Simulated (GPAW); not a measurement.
# Angle-resolved view of bilayer T-SnS2, part 3 of 5

How far below the vacuum do the levels of bilayer T-SnS2 lie, and where along the normal do they sit? Spin–orbit coupling is left out of the bands unless a step names it.

GPAW 26.7.0; DFT, PBEsol, PAW datasets of GPAW, plane waves, scalar-relativistic.

So far, gap on the k-mesh (eV): step 2 (the crystal that the slab is cut from) 1.34.

**4. Bands by layer**

The main run: bands along the zone's path, each state's share in the top and middle regions, the DOS and the planar potential.

File run.py:

```python
import json
import numpy as np
from ase import Atoms
from ase.parallel import paropen
from gpaw import GPAW, PW, FermiDirac, Mixer, MixerDif, setup_paths

setup_paths.insert(0, '.')
atoms = Atoms(['S', 'Sn', 'S', 'S', 'Sn', 'S'],
              cell=[[3.614918, -6e-06, 0.0], [-1.807464, 3.130608, 0.0], [0.0, 0.0, 24.091539]],
              scaled_positions=[[0.333333, 0.666667, 0.689549], [0.666667, 0.333333, 0.627976], [-0.0, 0.0, 0.566409], [0.666667, 0.333333, 0.433616], [0.333333, 0.666667, 0.372041], [0.0, -0.0, 0.310425]],
              pbc=(True, True, True))
params = dict(mode=PW(420),
              xc='PBEsol',
              kpts={'size': (12, 12, 1), 'gamma': True},
              occupations=FermiDirac(0.02),
              nbands=-9,
              maxiter=200,
              txt='gs.txt',
              mixer=Mixer(0.05, 8, 80))
atoms.calc = calc = GPAW(**params)
atoms.get_potential_energy()
ef = calc.get_fermi_level()
nk, ns = len(calc.get_ibz_k_points()), calc.get_number_of_spins()
out = dict(free=atoms.get_potential_energy(force_consistent=True), ef=ef, nel=calc.get_number_of_electrons(), cell=atoms.cell[:], frac=atoms.get_scaled_positions(wrap=False),
           eig=[[calc.get_eigenvalues(k, s) for k in range(nk)] for s in range(ns)], forces=atoms.get_forces(apply_constraint=False))
out['v'] = calc.get_electrostatic_potential().mean(axis=(0, 1))
out['site_potential'] = calc.get_atomic_electrostatic_potentials()
dos = calc.dos(shift_fermi_level=False)
e = ef + np.arange(-30, 12, 0.05)
out['e'], out['dos'] = e - ef, dos.raw_dos(e, width=0.12)
kpts = [[0.333333, 0.333333, 0.0], [0.316667, 0.316667, 0.0], [0.3, 0.3, 0.0], [0.283333, 0.283333, 0.0], ..., [0.35, 0.3, 0.0]]  # list cut here
bands = calc.fixed_density(kpts=kpts, symmetry='off', txt='bands.txt', convergence={'bands': -2})
out['band_e'] = [[bands.get_eigenvalues(k, s) for k in range(len(kpts))] for s in range(ns)]
bands.write('bands.gpw', mode='all')
with paropen('out.json', 'w') as f:
    json.dump(out, f, default=lambda a: a.tolist())
```

Launch:

```sh
$ gpaw-setup -f PBEsol S > setup.log
$ gpaw-setup -f PBEsol Sn > setup.log
$ OMP_NUM_THREADS=1 mpirun -n 4 gpaw python run.py > run.log
```

Numbers of over 12 decimals in the logs are rounded to 6 here.

Output:

```text
__  _  _
 | _ |_)|_||  |
 |__||  | ||/\| - 26.7.0

units:  Angstrom and eV
cores:  4
OpenMP: True

Versions:

Paths:

Git-hashes:

OMP_NUM_THREADS: 1

Environment variables:
  GPAW_CPUPY:          False
  GPAW_DEBUG:          False
  GPAW_MPI_BACKEND:    cgpaw
  GPAW_MPI_OPTIONS:    None
  GPAW_NO_C_EXTENSION: False
  GPAW_NO_GPU_MPI:     False
  GPAW_TRACE:          False
  GPAW_USE_GPUS:       False

Input parameters:
  mode=PW(ecut=420.0),
  kpts=MonkhorstPack(size=(12, 12, 1), gamma=True),
  maxiter=200,
  mixer=Pulay(name='pulay', nmaxold=8, beta=0.05, weight=80, sigma=0.015, g_ss=None),
  nbands=-9,
  occupations=Occupations(name='fermi-dirac', width=0.02, fixmagmom=False),
  xc=XC(name='PBEsol')

Diagonalizing LCAO Hamiltonian
Converting LCAO to pw mode

         S

            Sn

       S

            S
         Sn

       S

Atoms  # Å, Bohr magnetons
|   | symbol |         x |        y |         z |    initial magnetic moments |
|---|--------|-----------|----------|-----------|-----------------------------|
| 0 |      S | -0.000005 | 2.087071 | 16.612297 | ( 0.0000,  0.0000,  0.0000) |
| 1 |     Sn |  1.807459 | 1.043531 | 15.128908 | ( 0.0000,  0.0000,  0.0000) |
| 2 |      S |  0.000000 | 0.000000 | 13.645665 | ( 0.0000,  0.0000,  0.0000) |
| 3 |      S |  1.807459 | 1.043531 | 10.446477 | ( 0.0000,  0.0000,  0.0000) |
| 4 |     Sn | -0.000005 | 2.087071 |  8.963040 | ( 0.0000,  0.0000,  0.0000) |
| 5 |      S |  0.000000 | 0.000000 |  7.478616 | ( 0.0000,  0.0000,  0.0000) |

Unit cell  # Å
| periodic |         x |         y |         z |   lengths |     angles |
|----------|-----------|-----------|-----------|-----------|------------|
|      yes |  3.614918 | -0.000006 |  0.000000 |  3.614918 |  90.000000 |
|      yes | -1.807464 |  3.130608 |  0.000000 |  3.614918 |  90.000000 |
|      yes |  0.000000 |  0.000000 | 24.091539 | 24.091539 | 120.000186 |

Number of symmetries: 1
Symmetry operations  # r_c * U_cc + t_c -> r_c
|   | kind |            matrix            |
|---|------|------------------------------|
| 0 |  E   |  1, 0, 0,  0, 1, 0,  0, 0, 1 |

BZ-sampling:
  Number of BZ points: 144
  Number of IBZ points: 74

  Monkhorst-Pack size: [12, 12, 1]
  Monkhorst-Pack shift: [0.041667, 0.041667, 0.0]

K-points  # in reciprocal-cell coordinates
|     |                                coordinates |     weight |
|-----|--------------------------------------------|------------|
|   0 | ( -0.00000000,  -0.00000000,   0.00000000) | 0.00694444 |
|   1 | ( -0.00000000,   0.08333333,   0.00000000) | 0.01388889 |
|   2 | ( -0.00000000,   0.16666667,   0.00000000) | 0.01388889 |
|   3 | ( -0.00000000,   0.25000000,   0.00000000) | 0.01388889 |
|   4 | ( -0.00000000,   0.33333333,   0.00000000) | 0.01388889 |
|   5 | ( -0.00000000,   0.41666667,   0.00000000) | 0.01388889 |
|   6 | ( -0.00000000,   0.50000000,   0.00000000) | 0.00694444 |
|   7 | (  0.08333333,  -0.41666667,   0.00000000) | 0.01388889 |
|   8 | (  0.08333333,  -0.33333333,   0.00000000) | 0.01388889 |
|   9 | (  0.08333333,  -0.25000000,   0.00000000) | 0.01388889 |
| ... |                                            |            |
|  73 | (  0.50000000,   0.50000000,   0.00000000) | 0.00694444 |

Plane wave coefficients: 5382
Cutoff: 420.0 eV

Spin-components: 1 (collinear spins)
Bands:           35
Projectors:      32
Spin-degeneracy: 2
Datatype:        complex128

  Storage: CPU
  Wave functions: 217_684_320 bytes (54_421_080 per core)
  Projectors: 161_708_352 bytes (40_427_088 per core)

Parallelization:
  kpt:    4
  domain: 1
  band:   1

Density:
  Valence electrons: 52.0
  Components: 1
  Grid points: [ 18  18 120]
  Charge: 0.0  # |e|

Potential:
  Grid points: [ 18  18 120]

species:
  S:
    name:    Sulfur
    Z:       16.0
    valence: 6
    core:    10
    charge:  0.0  # [|e|]
    compensation charges:
      type: gauss
      rc: 0.24  # [Å]
      lmax: 2
    cutoffs:
      filter: 1.77  # [Å]
      core: 1.66  # [Å]
    projectors
    | kind |    occ | energy [eV] | rcut [Å] |
    |------|--------|-------------|----------|
    |   3s |  2.000 |     -17.192 |    0.974 |
    |   3p |  4.000 |      -6.978 |    0.979 |
    |    s |        |      10.020 |    0.974 |
    |    p |        |      20.234 |    0.979 |
    |    d |        |       0.000 |    0.900 |

    Using partial waves for S as LCAO basis

  Sn:
    name:    Tin
    Z:       50.0
    valence: 14
    core:    36
    charge:  0.0  # [|e|]
    compensation charges:
      type: gauss
      rc: 0.38  # [Å]
      lmax: 2
    cutoffs:
      filter: 2.23  # [Å]
      core: 2.35  # [Å]
    projectors
    | kind |    occ | energy [eV] | rcut [Å] |
    |------|--------|-------------|----------|
    |   5s |  2.000 |     -10.584 |    1.201 |
    |   5p |  2.000 |      -3.711 |    1.270 |
    |   4d | 10.000 |     -25.798 |    1.185 |
    |    s |        |      16.628 |    1.201 |
    |    p |        |      23.501 |    1.270 |
    |    d |        |       1.413 |    1.185 |

    Using partial waves for Sn as LCAO basis

Reference energy: -379232.604010  # eV

eigensolver:
  PPCG
  Converge bands: occupied
  niter=2

density mixing:
  Pulay-Mixer
  Linear mixing parameters: 0.05
  Old densities: 8
  Fourier metric: weight=80, sigma=0.015

occupation numbers:
  Fermi-Dirac:
    width: 0.0200  # eV

poisson solver:
  ecut: 3360.0  # eV

xc functional:
  name: PBEsol with 2 nearest neighbor stencil

Initialization done in: 4.204 s

convergence criteria:
- Maximum [total energy] change in last 3 cyles: 0.0005 eV / valence electron
- Maximum integral of absolute [dens]ity change: 0.0001 electrons / valence electron
- Maximum integral of absolute [eigenst]ate change: 4e-08 eV^2 / valence electron
maximum number of iterations: 200

SCF iterations
|iter     |     time |      energy | eigst |  dens |
|---------|----------|-------------|-------|-------|
|iter:   1|       0s |  -29.502586 | +0.21 |       |
|iter:   2|       3s |  -29.391677 | -1.43 | -1.15 |
|iter:   3|       7s |  -28.899205 | -2.03 | -1.21 |
|iter:   4|      10s |  -28.768945 | -1.85 | -1.38 |
|iter:   5|      14s |  -28.709838 | -2.46 | -1.63 |
|iter:   6|      18s |  -28.743180 | -2.48 | -1.86 |
|iter:   7|      22s |  -28.701958 | -2.76 | -1.98 |
|iter:   8|      26s |  -28.702182 | -4.29 | -2.96 |
|iter:   9|      29s |  -28.701945c| -4.81 | -2.95 |
|iter:  10|      33s |  -28.701976c| -5.34 | -3.15 |
|iter:  11|      37s |  -28.701935c| -5.50 | -3.39 |
|iter:  12|      41s |  -28.701945c| -6.33 | -3.83 |
|iter:  13|      44s |  -28.701943c| -6.67 | -3.91 |
|iter:  14|      48s |  -28.701944c| -7.61c| -4.24c|

Converged in 14 steps
SCF loop duration: 50.998 s (3.643 s/step)
Energy contributions relative to reference atoms: (reference = -379232.604010)

Energy contributions:
  Kinetic:          42.939637
  Coulomb:         -39.313779
  Zero:              0.115387
  External:          0.000000
  Xc:              -32.443189
  Entropy:          -0.000000
  Spinorbit:         0.000000
  ----------------------------
  Free energy:     -28.701944
  Extrapolated:    -28.701944

dipole moment: (-11.605475, -20.102395, 0.000621)  # |e|*Ang

Fermi level: -0.224
Eigenvalues  # (at kpt = [-0.000, -0.000, 0.000])
| band index |      eig [eV] | occ [0-2] |
|------------|---------------|-----------|
|          0 |       -21.876 |     2.000 |
|        ... |               |           |
|         18 |        -1.639 |     2.000 |
|         19 |        -1.639 |     2.000 |
|         20 |        -1.603 |     2.000 |
|         21 |        -1.603 |     2.000 |
|         22 |        -1.232 |     2.000 |
|         23 |        -1.232 |     2.000 |
|         24 |        -1.193 |     2.000 |
|         25 |        -1.193 |     2.000 |
|         26 |         1.225 |     0.000 |
|         27 |         1.764 |     0.000 |
|         28 |         2.641 |     0.000 |
|         29 |         2.683 |     0.000 |
|         30 |         4.294 |     0.000 |
|         31 |         4.294 |     0.000 |
|         32 |         4.334 |     0.000 |
|         33 |         4.334 |     0.000 |
|         34 |         5.167 |     0.000 |

Gap: 1.421 eV
Transition (v -> c):
  (s=0, k=22, n=25, [0.17, -0.17, 0.00]) -> (s=0, k=67, n=26, [0.50, -0.00, 0.00])
Direct/indirect transitions are different
Direct gap: 1.692 eV
Transition at: (s=0, k=67, n=25, [0.50, -0.00, 0.00])

Forces  # eV/Ang
|        x |        y |        z |
|----------|----------|----------|
|  0.00000 | -0.00001 | -0.01056 |  # S    0
| -0.00002 |  0.00002 |  0.01576 |  # Sn   1
|  0.00002 | -0.00003 | -0.00654 |  # S    2
| -0.00001 |  0.00001 |  0.01003 |  # S    3
|  0.00002 | -0.00001 | -0.02026 |  # Sn   4
|  0.00000 | -0.00000 |  0.01102 |  # S    5

Force computation time: 0.374  # s

timing:  # [seconds]
  Total:  178.171  # ━━━━━━━━━━━━━━━━━━━━━━━━━━━━━━━━━━━━━━━━━━━━━━━━━━━━━━━━
  Init:     3.833  # ━
  SCF:     50.998  # ━━━━━━━━━━━━━━━━
  Forces:   0.374  #

Max RSS: 392.355  # MiB
```

Elapsed: 3 min, on 4 MPI ranks of Intel Xeon 6975P-C (Granite Rapids), shared host.

This step gave:

- free energy: -28.70 eV
- Fermi energy: -0.2236 eV
- gap on the k-mesh: 1.421 eV
- ionisation potential, upper face: 6.670 eV
- upper vacuum level less the lowest empty level (Kohn–Sham affinity): 5.248 eV
- ionisation potential, lower face: 6.670 eV

A(k,E), total over k along the path and E. Zero: valence-band maximum.

Values in eV⁻¹, 12 rows by 16 columns, each cell a mean:
```
0.6 0.9 1.1 1.4 2.7 2.4 2.1 2.1 2.0 1.7 1.7 1.6 1.5 1.7 0.7 0.5
0.1 0.1 0.2 0.2 0.4 1.3 1.7 1.7 0.8 0.3 0.3 0.5 0.6 0.2 0.1 0.1
1.4 1.5 1.6 1.6 1.6 1.7 1.4 1.6 1.7 1.4 0.3 0.1 0.1 0.2 0.9 1.4
0.4 0.3 0.3 0.2 0.2 0.2 0.7 0.4 0.2 0.5 1.5 1.5 1.3 1.6 1.0 0.4
0.1 0.1 0.2 0.2 0.2 0.3 0.4 0.4 0.3 0.3 0.3 0.5 0.7 0.3 0.2 0.1
1.2 1.6 1.7 1.9 3.0 4.1 6.0 4.8 2.8 2.5 2.6 2.6 2.5 2.1 1.4 1.2
2.4 2.0 2.2 3.3 2.7 4.1 2.6 3.7 4.4 2.9 1.4 1.2 1.3 1.6 2.2 2.4
0.3 1.2 1.8 1.3 2.9 0.7 0.3 0.4 1.6 2.1 3.1 3.2 3.2 2.5 1.2 0.3
3.1 2.5 2.3 2.6 0.5 0.1 0.1 0.1 0.3 1.5 0.9 0.4 0.4 1.2 2.4 3.1
2.1 1.9 1.3 0.3 0.2 0.3 0.3 0.3 0.3 0.3 1.2 1.6 1.5 1.6 1.9 2.2
0.2 0.2 0.3 1.3 1.6 1.5 1.5 1.5 1.6 1.6 0.6 0.3 0.4 0.3 0.2 0.2
0.4 1.1 1.5 0.5 0.1 0.1 0.1 0.1 0.1 0.2 1.2 1.5 0.9 0.8 0.5 0.4
```
Columns: k along the path (Å⁻¹) from 0 to 2.74; rows upwards: E (eV) from -6.81 to 5.48.

A(k,E), top over k along the path and E. Zero: valence-band maximum.

Ten even steps from '_' (0.02 eV⁻¹) to '@' (2.35 eV⁻¹), each cell a mean:
```
....::::::::--==++====++++++==--..........______..::::......
________________..--::______..----::::::----------..________
____________________::::..::--..____________________________
__________________..__..::..________________________________
......::::------------::::::::----::____________________....
::::::::....__________::::::..____..--::____________::--::::
______________________________________::--::....::--..______
__________________________________________..::::..__________
____________________________________________________________
__________________..::--==--::::::::......__________________
::::::----::----++****%%@@%%**--------============----::::::
++==--::::--==++==--**++--==####==::::::::::::::::--======++
____....::----....++==::....--==++++--..____________________
______..--..__..++::__________::::::==++++++++==--::..______
____::::....--++::______________::..__..::::----====--::..__
----::------==..__________________::::____________..--------
##**==----::________________________..--..____________--++##
....::::..______________________________::--::::::::----....
________________..::::::::::::::..__________........________
____________::--::..............::----______________________
________::--..______________________..--::__________________
____::--::______________________________::--::::........____
```
Columns: k along the path (Å⁻¹) from 0 to 2.74; rows upwards: E (eV) from -6.81 to 5.48.

A(k,E), middle over k along the path and E. Zero: valence-band maximum.

Ten even steps from '0' (0.02 eV⁻¹) to '9' (3.12 eV⁻¹), each cell a mean:
```
001111123222222101110000021000
000000001210000221112222200000
000000000011112000000000000000
000000000001110000000000000000
001112222211111221000000000000
221110000001110001210000001222
000000000000000000012110121000
000000000000000000000011100000
000000000000000000000000000000
000000000123433322211100000000
222333346768996433444555543222
443223443354346642111122234444
001223311431113345310000000000
000121014200000112344433321000
002201241000000011011222332200
332222310000000001100000012233
543222000000000000121000000245
011100000000000000001221122210
000000001111111110000011100000
000000121111111112100000000000
000011000000000000011000000000
000110000000000000001111000000
```
Columns: k along the path (Å⁻¹) from 0 to 2.74; rows upwards: E (eV) from -6.81 to 5.48.

Peaks of A(k,E) at the labelled points: for each region the eleven nearest the zero at most, each over 6 % of that point's highest, and the highest may be left out; weight and spread sum the levels within three half widths or 0.3 eV, so near peaks share levels. Peaks of the spectral function, the first 40 of 54 rows:

| point | weight on | E (eV) | A (1/eV) | weight near the peak | rms spread of levels (eV) |
| --- | --- | --- | --- | --- | --- |
| K | total | -3.79 | 7.957 | 6 | 0.204 |
| K | total | -3.39 | 5.317 | 5 | 0.196 |
| K | total | -0.81 | 5.922 | 4 | 0.134 |
| K | total | 2.63 | 4.236 | 2 | 0.016 |
| K | top | -3.79 | 2.511 | 1.853 | 0.198 |
| K | top | -3.39 | 1.515 | 1.463 | 0.188 |
| K | top | -0.81 | 1.84 | 1.17 | 0.124 |
| K | top | 2.65 | 1.395 | 0.654 | 0.003 |
| K | middle | -3.79 | 2.561 | 2.03 | 0.21 |
| K | middle | -3.39 | 1.949 | 1.693 | 0.199 |
| K | middle | -0.81 | 2.231 | 1.508 | 0.134 |
| K | middle | 2.63 | 1.389 | 0.656 | 0.016 |
| Γ | total | -5.31 | 2.407 | 2 | 0.202 |
| Γ | total | -4.93 | 2.407 | 2 | 0.202 |
| Γ | total | -1.41 | 2.545 | 1 | 0 |
| Γ | total | -0.51 | 10.59 | 9 | 0.222 |
| Γ | total | -0.11 | 9.568 | 8 | 0.205 |
| Γ | total | 2.35 | 2.396 | 1 | 0 |
| Γ | total | 2.87 | 2.454 | 1 | 0 |
| Γ | total | 3.77 | 4.316 | 2 | 0.021 |
| Γ | total | 5.43 | 6.309 | 3 | 0.019 |
| Γ | top | -5.31 | 0.784 | 0.672 | 0.202 |
| Γ | top | -4.93 | 0.832 | 0.672 | 0.202 |
| Γ | top | -1.41 | 0.752 | 0.296 | 0 |
| Γ | top | -0.51 | 3.051 | 2.579 | 0.221 |
| Γ | top | -0.11 | 2.719 | 2.269 | 0.204 |
| Γ | top | 2.35 | 0.799 | 0.334 | 0 |
| Γ | top | 2.87 | 0.84 | 0.345 | 0 |
| Γ | top | 3.77 | 1.363 | 0.628 | 0.021 |
| Γ | top | 5.41 | 2.453 | 1.166 | 0.018 |
| Γ | middle | -5.31 | 0.792 | 0.618 | 0.201 |
| Γ | middle | -4.93 | 0.698 | 0.618 | 0.201 |
| Γ | middle | -1.41 | 0.91 | 0.354 | 0 |
| Γ | middle | -0.51 | 4.03 | 3.466 | 0.222 |
| Γ | middle | -0.11 | 3.766 | 3.132 | 0.207 |
| Γ | middle | 2.35 | 0.646 | 0.268 | 0 |
| Γ | middle | 2.87 | 0.612 | 0.243 | 0 |
| Γ | middle | 3.77 | 1.284 | 0.597 | 0.021 |
| Γ | middle | 5.43 | 1.338 | 0.633 | 0.019 |
| M | total | -4.61 | 4.102 | 2 | 0.034 |

The planar mean, electrostatic potential oscillates, so the rows of the table below give means over windows of 1 Å about each position, cut where the curve ends. Its maxima inside the range that stand out by 2 % of the span (Å: eV): 8.1: -4.34, 9.8: -4.42, 12.0: 6.22, 14.3: -4.43, 16.0: -4.36. Its minima: 7.5: -12.9, 8.9: -16.1, 10.4: -13.0, 13.7: -13.0, 15.2: -16.1, 16.6: -13.0.

From the valence-band maximum. Table of planar mean, electrostatic potential by z; means over each step:

| z (Å) | planar mean, electrostatic potential (eV) |
| --- | --- |
| 0 | 6.67 |
| 1 | 6.67 |
| 2 | 6.67 |
| 3 | 6.67 |
| 4 | 6.67 |
| 5 | 6.65 |
| 6 | 6.09 |
| 7 | -3.01 |
| 8 | -7.37 |
| 9 | -12.8 |
| 10 | -7.73 |
| 11 | -1.69 |
| 12 | 5.94 |
| 13 | -0.135 |
| 14 | -8.20 |
| 15 | -12.5 |
| 16 | -7.13 |
| 17 | -4.56 |
| 18 | 5.89 |
| 19 | 6.63 |
| 20 | 6.67 |
| 21 | 6.67 |
| 22 | 6.67 |
| 23 | 6.67 |

The DOS has structure finer than the step of the table below, so its rows give means over 1 eV, whole bins alone (the curve runs from -22.2 to 5.14 eV). Peaks (eV: height): -20.7: 69.4, -11.1: 9.97, -0.5: 11.4.

Table of DOS by E, zero at the valence-band maximum; means over each step:

| E (eV) | DOS (states/eV/cell) |
| --- | --- |
| -21 | 19.3 |
| -20 | 0.692 |
| -19 | 0 |
| -18 | 0 |
| -17 | 0 |
| -16 | 0 |
| -15 | 0 |
| -14 | 0.277 |
| -13 | 1.36 |
| -12 | 2.76 |
| -11 | 3.60 |
| -10 | 0 |
| -9 | 0 |
| -8 | 0 |
| -7 | 1.70 |
| -6 | 1.41 |
| -5 | 1.20 |
| -4 | 2.81 |
| -3 | 3.29 |
| -2 | 4.03 |
| -1 | 5.81 |
| 0 | 3.75 |
| 1 | 0.0647 |
| 2 | 1.70 |
| 3 | 2.23 |
| 4 | 0.247 |

Electrostatic potential energy averaged over the atom's compensation charge by atom:

```
atom  electrostatic potential energy averaged over the atom's compensation charge (eV)
  S1                                                                              -187
 Sn2                                                                              -105
  S3                                                                              -187
  S4                                                                              -187
 Sn5                                                                              -105
  S6                                                                              -187
```

States with weight above 0.08 nearest the zero at K of the zone, within the window kept, -7.1 to 5.6 eV (levels that the program groups as degenerate share a row):

```csv
E (eV),"weight, total","weight, top","weight, middle"
-3.80,1.00,0.03,0.22
-3.79,1.00,0.49,0.43
-3.70,1.00,0.40,0.29
-3.37,2.00,0.54,0.76
-0.99,1.00,0.27,0.37
-0.83,1.00,0.01,0.43
-0.81,1.00,0.66,0.33
-0.62,1.00,0.23,0.38
2.61,1.00,0.00,0.33
2.64,1.00,0.65,0.33
```

States with weight above 0.08 nearest the zero at Γ of the zone, within the window kept, -7.1 to 5.6 eV (levels that the program groups as degenerate share a row):

| E (eV) | weight, total | weight, top | weight, middle |
| --- | --- | --- | --- |
| -1.43 | 1.00 | 0.30 | 0.35 |
| -0.65 | 1.00 | 0.31 | 0.33 |
| -0.53 | 2.00 | 0.65 | 0.84 |
| -0.49 | 2.00 | 0.49 | 0.70 |
| -0.12 | 2.00 | 0.70 | 0.73 |
| -0.08 | 2.00 | 0.43 | 0.86 |
| 2.33 | 1.00 | 0.33 | 0.27 |
| 2.88 | 1.00 | 0.34 | 0.24 |
| 3.75 | 1.00 | 0.34 | 0.32 |
| 3.79 | 1.00 | 0.28 | 0.28 |

States with weight above 0.08 nearest the zero at M of the zone, within the window kept, -7.1 to 5.6 eV (levels that the program groups as degenerate share a row):

```csv
E (eV),"weight, total","weight, top","weight, middle"
-2.37,1.00,0.36,0.33
-2.33,1.00,0.28,0.36
-2.32,1.00,0.28,0.30
-2.18,1.00,0.36,0.33
-0.77,1.00,0.26,0.34
-0.55,1.00,0.33,0.36
-0.38,1.00,0.28,0.43
-0.27,1.00,0.25,0.44
1.42,1.00,0.38,0.30
1.59,1.00,0.29,0.28
```

The largest force component on a free atom is 0.020 eV/Å, so the atoms are at rest for these settings too.

(Part 3 of 5 ends here.)

[Logs are printed without paths, hosts, clocks, repeated set-up lines and the standing remarks that a program may print on its own settings, such as how far it seeks lower states.]

[Hosts, paths, dates, database ids (printed as entryN), source tags and the programs' standing remarks are cut or masked in the printed files.]

[Maps of the electrostatic potential energy from the unnamed code leave out the sawtooth potential of an applied field or a dipole correction, so their vacuum need not be flat; work functions include it.]
